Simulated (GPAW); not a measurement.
# AgI (P6_3mc): how ε∞ follows the gap

The empty bands of AgI (P6_3mc) are shifted up rigidly by Δ, and ε∞ along x is computed for each shift. x, y and z are the Cartesian axes of the input cell.

Symmetry: P6_3mc, No. 186, hexagonal system. The conventional cell has a = 4.590 Å, b = 4.590 Å, c = 7.520 Å, α = 90.00°, β = 90.00°, γ = 120.00°. I on site b is surrounded by 4 Ag at 2.78 to 2.82 Å. Ag on site b has 4 I at 2.78 to 2.82 Å as nearest neighbours.

Method: GPAW 26.7.0, PBE, RPA, k-mesh 9×9×4, local fields up to 50 eV, Lorentzian half width 0.15 eV.

Launch of the response step: `OMP_NUM_THREADS=1 python df.py`. The series took 24.2 min in all, its band step included, on 1 thread of Arm Neoverse V1, on a shared host.

```tsv
Δ (eV)	ε∞ along x
0.00	4.867
0.40	4.574
0.80	?
1.20	4.134
1.60	3.959
2.00	3.808
```

With one effective transition at E₀ and fixed dipole strength, ε∞ − 1 = A/(E₀ + Δ), so 1/(ε∞ − 1) is linear in Δ.

Working, on the rows shown:

| x = Δ (eV) | y = 1/(ε∞ − 1) |
| --- | --- |
| 0 | 0.258598 |
| 0.4 | 0.279799 |
| 1.2 | 0.319081 |
| 1.6 | 0.337952 |
| 2 | 0.356125 |

Means: x̄ = 1.04, ȳ = 0.31031. Σ(x − x̄)(y − ȳ) = 0.1342, Σ(x − x̄)² = 2.752. Slope = 0.1342 / 2.752 = 0.04875; intercept = ȳ − slope · x̄ = 0.25961. Turned back into ε∞ along x, the line misses the rows shown by at most 0.015.

Question: Fill in the last column of the withheld row.

Answer: At x = 0.8 the line gives y = 0.29861, that is 4.349. The run gave 4.335, so the interpolation is off by 0.014, 1.3 % of the range in the table.

Refitted with all rows, the slope is 0.04867 and the intercept 0.2599. These give E₀ = intercept/slope = 5.3 eV, far above the least direct gap of 1.37 eV: most of the screening comes from transitions well over the edge. Over the first step ε∞ falls by 15 % per eV. The cell comes from an older database entry, whose edges can be off by a per cent or so. Excitons are left out; PBE gaps are as a rule too small. The values come from a sum over the points of one k-mesh and carry its error, which grows as the direct gap shrinks. This version of GPAW has incomplete matrix elements in the optical limit, which can lower ε − 1 by up to a tenth where first-row anions or d states rule. Spin-orbit coupling is left out.

[Logs are printed without paths, hosts, clocks, repeated set-up lines and the standing remarks that a program may print on its own settings, such as how far it seeks lower states.]
